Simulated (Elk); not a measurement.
# PbF2 (Fluorocronite): optical spectra by all-electron TDDFT kernels and BSE

Wanted: ε₂ and ε(0) of PbF2 (Fluorocronite) at five levels, with cost.

Method: PBE with a scissors shift, linear response and BSE, all-electron APW+lo, in Elk 11.2.3 (patched build).

Most raw output is cut from this account.

The database entry behind the starting cell differs from later determinations by our own check (0.1 to 0.3 % short, probably kX units), so it need not match the best structure at ambient conditions.

### 1. The starting structure

The structure is cubic, space group Fm-3m (No. 225). Conventional cell: a = 5.927 Å, b = 5.927 Å, c = 5.927 Å, α = 90.00°, β = 90.00°, γ = 90.00°. Pb has 8 F at 2.57 Å nearest. Nearest to F lie 4 Pb at 2.57 Å. Farther neighbours and most contacts between anions are not listed.

Structure file:

```cif
data_structure
_symmetry_space_group_name_H-M 'Fm-3m'
_symmetry_Int_Tables_number 225
_cell_length_a 5.9273
_cell_length_b 5.9273
_cell_length_c 5.9273
_cell_angle_alpha 90.000
_cell_angle_beta 90.000
_cell_angle_gamma 90.000
_cell_volume 208.25
loop_
_atom_site_label
_atom_site_type_symbol
_atom_site_symmetry_multiplicity
_atom_site_Wyckoff_symbol
_atom_site_fract_x
_atom_site_fract_y
_atom_site_fract_z
_atom_site_occupancy
Pb1 Pb 4 a 0.00000 0.00000 0.00000 1
F1 F 8 c 0.25000 0.75000 0.75000 1
```

The cell and positions come from the Crystallography Open Database and are kept as given unless a step says otherwise. This is not the form that PbF2 usually takes at ambient conditions. Spin-orbit coupling is left out unless a step names it.

### 2. Ground state

elk.in

```
tasks
  0

xctype
  20

rgkmax
  8.5

gmaxvr
  18.0

lmaxapw
  10

lmaxo
  8

nxlo
  2

lorbcnd
  .true.

autolinengy
  .true.

tshift
  .false.

ngridk
  6 6 6

swidth
  0.0005

maxscl
  80

sppath
  './'

avec
  -0.0000000000 5.6005057265 5.6005057265
  5.6005057265 0.0000000000 5.6005057265
  5.6005057265 5.6005057265 -0.0000000000

atoms
  2
  'Pb.in'
  1
  0.0000000000 0.0000000000 0.0000000000
  'F.in'
  2
  0.2500000000 0.2500000000 0.2500000000
  0.7500000000 0.7500000000 0.7500000000
```

The run is started by

```bash
> OMP_NUM_THREADS=4 elk > log
```

Elapsed: 19 s, on 4 threads of Arm Neoverse V1, shared host; peak memory 0.22 GiB; 54 s of CPU time.

Gap 4.44 eV, least direct gap 4.56 eV on this mesh.

### 3. TB09 potential

The TB09 potential is fitted to give wider gaps than a GGA at the cost of a density functional; the difference of the two least direct gaps sets the scissors shift.

elk.in: that of step 2 with these lines changed.

```diff
@@ -4,3 +4,3 @@
 xctype
-  20
+  100 208 12
 
@@ -18,9 +18,3 @@
 
-nxlo
-  2
-
 lorbcnd
-  .true.
-
-autolinengy
   .true.
@@ -37,3 +31,12 @@
 maxscl
-  80
+  35
+
+mixtype
+  3
+
+epspot
+  1.e-5
+
+epsengy
+  1.0
```

The run is started by

```bash
> OMP_NUM_THREADS=4 elk > log
```

Elapsed: 78 s, on 4 threads; peak memory 0.28 GiB.

Gap 5.90 eV, least direct gap 5.95 eV on this mesh. The potential's own target was not met, but the gap had settled. The shift taken is 1.388 eV.

### 4. Shifted mesh for spectra

Spectra converge faster on a mesh shifted off the symmetry points, so the states are solved again there.

elk.in: that of step 3 with these lines changed.

```diff
@@ -4,3 +4,3 @@
 xctype
-  100 208 12
+  20
 
@@ -18,3 +18,9 @@
 
+nxlo
+  2
+
 lorbcnd
+  .true.
+
+autolinengy
   .true.
@@ -25,3 +31,3 @@
 ngridk
-  6 6 6
+  4 4 4
 
@@ -31,12 +37,9 @@
 maxscl
-  35
+  80
 
-mixtype
-  3
+vkloff
+  0.05 0.15 0.25
 
-epspot
-  1.e-5
-
-epsengy
-  1.0
+nempty
+  10
```

The run is started by

```bash
> OMP_NUM_THREADS=4 elk > log
```

Wall time 53 s (4 threads); peak memory 0.24 GiB; 3.1 min of CPU time.

Gap 4.45 eV, least direct gap 4.62 eV on this mesh.

### 5. Independent particles

The simplest spectrum: a sum over transitions, no local fields.

elk.in: that of step 4 with these lines changed.

```diff
@@ -1,3 +1,4 @@
 tasks
-  0
+  120
+  121
 
@@ -33,8 +34,2 @@
 
-swidth
-  0.0005
-
-maxscl
-  80
-
 vkloff
@@ -44,2 +39,20 @@
   10
+
+swidth
+  0.00551
+
+scissor
+  0.05102
+
+gmaxrf
+  2.5
+
+wplot
+  299 100 0
+  0.0 0.5495
+
+optcomp
+  1 1
+  2 2
+  3 3
```

The run is started by

```bash
> OMP_NUM_THREADS=4 elk > log
```

The job ended after 3.2 s (4 threads; peak memory 0.16 GiB; 11 s of CPU time).

ε(0) = 3.27, tallest peak 5.81 at 8.50 eV.

### 6. RPA with local fields

Local fields come in through the Hartree kernel.

elk.in: that of step 5 with these lines changed.

```diff
@@ -1,4 +1,3 @@
 tasks
-  120
-  121
+  320
 
@@ -47,3 +46,3 @@
 gmaxrf
-  2.5
+  1.5
 
@@ -57,2 +56,5 @@
   3 3
+
+fxctype
+  1
```

The run is started by

```bash
> OMP_NUM_THREADS=4 elk > log
```

Wall time 9.7 s (4 threads); peak memory 0.18 GiB.

ε(0) = 2.97, tallest peak 5.57 at 9.45 eV.

### 7. Bootstrap kernel

The bootstrap kernel is long-ranged and tied to the screening, and can bind an exciton.

elk.in: that of step 6 with these lines changed.

```diff
@@ -58,3 +58,3 @@
 fxctype
-  1
+  210
```

The run is started by

```bash
> OMP_NUM_THREADS=4 elk > log
```

Run time: 9.5 s. Hardware: 4 threads; peak memory 0.18 GiB; 36 s of CPU time.

ε(0) = 3.51, tallest peak 8.50 at 6.65 eV.

### 8. Adiabatic LDA kernel

A local kernel lacks the 1/q² term that binds excitons in a solid.

elk.in: that of step 7 with these lines changed.

```diff
@@ -58,3 +58,3 @@
 fxctype
-  210
+  3
```

The run is started by

```bash
> OMP_NUM_THREADS=4 elk > log
```

The job ended after 12 s (4 threads; peak memory 0.18 GiB; 37 s of CPU time).

ε(0) = 3.11, tallest peak 5.93 at 9.40 eV.

### 9. Inverse dielectric matrix

The static inverse dielectric matrix screens the electron-hole attraction in the next steps.

elk.in: that of step 8 with these lines changed.

```diff
@@ -1,3 +1,3 @@
 tasks
-  320
+  180
 
@@ -46,3 +46,3 @@
 gmaxrf
-  1.5
+  2.5
 
@@ -56,5 +56,2 @@
   3 3
-
-fxctype
-  3
```

The run is started by

```bash
> OMP_NUM_THREADS=4 elk > log
```

The job ended after 2.6 min (4 threads; peak memory 0.18 GiB; 10 min of CPU time).

### 10. BSE

Light makes an electron and a hole together. The Bethe-Salpeter equation adds their screened attraction and their exchange, in a window of bands around the gap.

elk.in: that of step 9 with these lines changed.

```diff
@@ -1,3 +1,5 @@
 tasks
-  180
+  185
+  186
+  187
 
@@ -57,2 +59,8 @@
 
+nvbse
+  4
+
+ncbse
+  4
+
 sppath
```

The run is started by

```bash
> OMP_NUM_THREADS=4 elk > log
```

Wall time 90 s (4 threads); peak memory 0.21 GiB.

ε(0) = 2.96, tallest peak 10.8 at 5.45 eV; lowest state 5.115 eV.

The ε₂, BSE has structure finer than the step of the table below, so its rows give means over 0.5 eV, whole bins alone (the curve runs from 0 to 14.9 eV). Peaks (eV: height): 5.45: 10.8, 6.45: 4.73, 7.35: 4.28.

Broadening 0.15 eV; scissors 1.39 eV from TB09; shifted mesh; transition window only; mean of xx, yy and zz. Limits: finite bands, cutoff and mesh; coarse k mesh; exciton not shown settled in the k mesh. Table of ε₂, BSE by photon energy; means over each step:

```csv
photon energy (eV),"ε₂, BSE"
0.5,0.00801
1.0,0.0168
1.5,0.0273
2.0,0.0410
2.5,0.0607
3.0,0.0921
3.5,0.150
4.0,0.281
4.5,0.772
5.0,5.26
5.5,7.65
6.0,3.44
6.5,3.94
7.0,3.60
7.5,3.68
8.0,2.13
8.5,1.52
9.0,1.53
9.5,1.35
10.0,0.859
10.5,0.866
11.0,0.456
11.5,0.265
12.0,0.199
12.5,0.253
13.0,0.302
13.5,0.295
14.0,0.134
14.5,0.0952
```

### 11. BSE, triplet (no exchange term)

elk.in: that of step 10 with these lines changed.

```diff
@@ -65,2 +65,5 @@
 
+hxbse
+  .false.
+
 sppath
```

The run is started by

```bash
> OMP_NUM_THREADS=4 elk > log
```

It took 70 s on 4 threads; peak memory 0.2 GiB; 4.7 min of CPU time.

The lowest triplet lies at 4.802 eV; without spin-orbit coupling triplets are dark, so no spectrum is read.

### 12. BSE, no direct term

elk.in: that of step 11 with these lines changed.

```diff
@@ -65,3 +65,3 @@
 
-hxbse
+hdbse
   .false.
```

The run is started by

```bash
> OMP_NUM_THREADS=4 elk > log
```

Run time: 23 s. Hardware: 4 threads; peak memory 0.21 GiB.

ε(0) = 2.40, tallest peak 8.04 at 9.85 eV; lowest state 6.021 eV.

### 13. BSE, fewer transitions

elk.in: that of step 12 with these lines changed.

```diff
@@ -60,9 +60,6 @@
 nvbse
-  4
+  3
 
 ncbse
-  4
-
-hdbse
-  .false.
+  3
```

The run is started by

```bash
> OMP_NUM_THREADS=4 elk > log
```

Run time: 61 s. Hardware: 4 threads; peak memory 0.19 GiB.

ε(0) = 2.68, tallest peak 9.98 at 5.45 eV; lowest state 5.120 eV.

### 14. BSE, beyond Tamm-Dancoff

elk.in: that of step 13 with these lines changed.

```diff
@@ -60,6 +60,9 @@
 nvbse
-  3
+  4
 
 ncbse
-  3
+  4
+
+bsefull
+  .true.
```

The run is started by

```bash
> OMP_NUM_THREADS=4 elk > log
```

Wall time 3.1 min (4 threads); peak memory 0.27 GiB.

ε(0) = 2.96, tallest peak 10.7 at 5.45 eV; lowest state 5.110 eV.

### 15. BSE, a keyword of another program

elk.in: that of step 14 with these lines changed.

```diff
@@ -65,4 +65,4 @@
 
-bsefull
-  .true.
+nbandso
+  4
```

The run is started by

```bash
> OMP_NUM_THREADS=4 elk > log
```

Wall time 0.01 s (4 threads); peak memory 0.05 GiB.

The run stopped with an error after 0.01 s.

The program's words: Error(readinput): invalid block name : nbandso

The fault put into this input: a keyword that this program doesn't know.

### 16. The spectra together

All on the shifted 4×4×4 mesh, broadened by 0.15 eV. Times are wall times on 4 threads of Arm Neoverse V1, shared host, good to a factor of about two. BSE times leave out the screening step.

```csv
level,ε(0),tallest peak (eV),height,lowest state (eV),binding (eV),time
independent particles,3.27,8.50,5.81,-,-,3.2 s
RPA with local fields,2.97,9.45,5.57,-,-,9.7 s
bootstrap kernel,3.51,6.65,8.50,-,-,9.5 s
adiabatic LDA kernel,3.11,9.40,5.93,-,-,12 s
BSE,2.96,5.45,10.8,5.115,0.890,90 s
"BSE, triplet (no exchange term)",-,-,-,4.802,1.203,70 s
"BSE, no direct term",2.40,9.85,8.04,6.021,-0.016,23 s
"BSE, fewer transitions",2.68,5.45,9.98,5.120,0.884,61 s
"BSE, beyond Tamm-Dancoff",2.96,5.45,10.7,5.110,0.895,3.1 min
```

### 17. Results

```json
{
  "PBE gap": "4.44 eV",
  "TB09 gap": "5.90 eV (loop not fully converged; the shift rests on it)",
  "lowest exciton, BSE": "5.11 eV (not settled in the k mesh)",
  "kernel nearest to BSE": "bootstrap kernel"
}
```

What this shows: Judged by the weight under ε₂ up to 1 eV above the direct gap, bootstrap kernel comes nearest to BSE (54 % of it); the others hold 31 % (independent particles), 23 % (adiabatic LDA kernel) and 20 % (RPA with local fields). BSE puts the lowest exciton at 5.11 eV, 0.89 eV under the least direct gap on this mesh; one mesh cell's Coulomb term is 0.92 eV, so the binding is not shown settled. Local fields lower ε(0) from 3.27 to 2.97. BSE gives 2.96 from its narrow window of bands, against 2.40 without the direct term. No kernel puts its tallest peak under the direct gap; smaller peaks under it are not judged by this test. The variant «triplet (no exchange term)» moves the lowest state by −0.313 eV. The variant «no direct term» moves the lowest state by +0.906 eV. The variant «fewer transitions» moves the lowest state by +0.006 eV. The variant «beyond Tamm-Dancoff» moves the lowest state by −0.005 eV. The mesh is coarse, so peak shapes are jagged and only trends between levels carry over. The shifted mesh breaks the symmetry, so axes that should agree can differ.

[Paths, hosts, dates, memory and timing lines, banners, echoed tables and standing remarks are left out of the program output.]

[Logs are printed without paths, hosts, clocks, repeated set-up lines and the standing remarks that a program may print on its own settings, such as how far it seeks lower states.]

[Runs of the session that timed out or met a known fault of the program may be left out.]

[Hosts, paths, dates, database ids (printed as entryN), source tags and the programs' standing remarks are cut or masked in the printed files.]
